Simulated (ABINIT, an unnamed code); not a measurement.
An input for ABINIT 10.8.3.22 (patched build) (KI (Fm-3m)):

```
acell 3*1.0 Angstrom
rprim 
  0.000000000000 3.532775000000 3.532775000000
  3.532775000000 0.000000000000 3.532775000000
  3.532775000000 3.532775000000 -0.000000000000
ntypat 2
znucl 19 53
natom 2
typat 1 2
xred 
  0.000000000000 0.000000000000 0.000000000000
  0.500000000000 0.500000000000 0.500000000000
pp_dirpath "pseudos"
pseudos "K.upf, I.upf"
ecut 33
ngkpt 4 4 4
nshiftk 1
shiftk 0.11 0.21 0.31
kptopt 3
chksymbreak 0
istwfk *1
occopt 1
irdwfk 1
optdriver 99
bs_calctype 1
mbpt_sciss 1.626 eV
bs_loband 6
nband 14
bs_exchange_term 1
bs_coulomb_term 21
bs_coupling 0
bs_algorithm 2
bs_freq_mesh 0 12 0.1 eV
zcut 0.15 eV
ecuteps 3
ecutwfn 16.5
inclvkb 2
mdf_epsinf 2.87
irdden 1
bs_haydock_niter 300
bs_haydock_tol -0.02 0
indata_prefix "in"
outdata_prefix "out"
tmpdata_prefix "tmp"
```

```sh
abinit run.abi > log
```

Question: Estimate wall time and host memory on 1 MPI rank of Arm Neoverse V2, shared host.

It took 2.1 min; on shared hardware allow 62 s to 4.1 min. Peak host memory was 0.45 GiB.

The kernel grows as the square of the matrix size, and full diagonalisation as its cube.

[Paths, hosts, dates, memory and timing lines, banners, echoed tables and standing remarks are left out of the program output.]

[Logs are printed without paths, hosts, clocks, repeated set-up lines and the standing remarks that a program may print on its own settings, such as how far it seeks lower states.]

[Runs of the session that timed out or met a known fault of the program may be left out.]

[Hosts, paths, dates, database ids (printed as entryN), source tags and the programs' standing remarks are cut or masked in the printed files.]

[G0W0 gaps are taken among the corrected bands and points alone; a level outside them can change the order at an edge.]

[Where the unnamed code stands beside ABINIT at settings called matched, ABINIT's density can come from a denser mesh and the files from another edition; pairs whose starting gaps differed by over 0.03 eV were left out, so agreement reads better than it is.]
